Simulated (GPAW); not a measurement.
An input for GPAW 26.7.0 (ZnGeP2 (I-42d)):

```python
import json
import numpy as np
from gpaw.mpi import world
from gpaw import GPAW

calc = GPAW('gs.gpw').fixed_density(kpts={'size': (4, 4, 4), 'gamma': True},
    nbands=161,
    convergence={'bands': 138},
    txt='nscf.txt')
calc.write('full.gpw', mode='all')
res = {}
kpts = calc.get_ibz_k_points()
res['kpts'] = kpts
res['eigenvalues'] = [calc.get_eigenvalues(kpt=k) for k in range(len(kpts))]
res['n_electrons'] = calc.get_number_of_electrons()

if world.rank == 0:
    with open('result.json', 'w') as f:
        json.dump(res, f, default=lambda x: x.tolist())
```

The database entry behind the starting cell differs from later determinations by our own check (c about 0.5 % long), so it need not match the best structure at ambient conditions.

```sh
mpirun -n 4 gpaw python run.py
```

The stored states that it reads are on a 4×4×4 mesh. The structure is tetragonal, space group I-42d (No. 122). Conventional cell: a = 5.460 Å, b = 5.460 Å, c = 10.760 Å, α = 90.00°, β = 90.00°, γ = 90.00°. Zn has 4 P at 2.40 Å nearest. Nearest to Ge lie 4 P at 2.31 Å. Nearest to P lie 2 Ge at 2.31 Å and 2 Zn at 2.40 Å. Farther neighbours are not listed.

Q: How long will it take on 4 MPI ranks of Arm Neoverse V1, shared host, and how much memory?

It took 3 min; on shared hardware allow 90 s to 6 min. Peak host memory was 1.5 GiB.

[Paths, hosts, dates, memory and timing lines, banners, echoed tables and standing remarks are left out of the program output.]

[Logs are printed without paths, hosts, clocks, repeated set-up lines and the standing remarks that a program may print on its own settings, such as how far it seeks lower states.]

[Runs of the session that timed out or met a known fault of the program may be left out.]

[Hosts, paths, dates, database ids (printed as entryN), source tags and the programs' standing remarks are cut or masked in the printed files.]
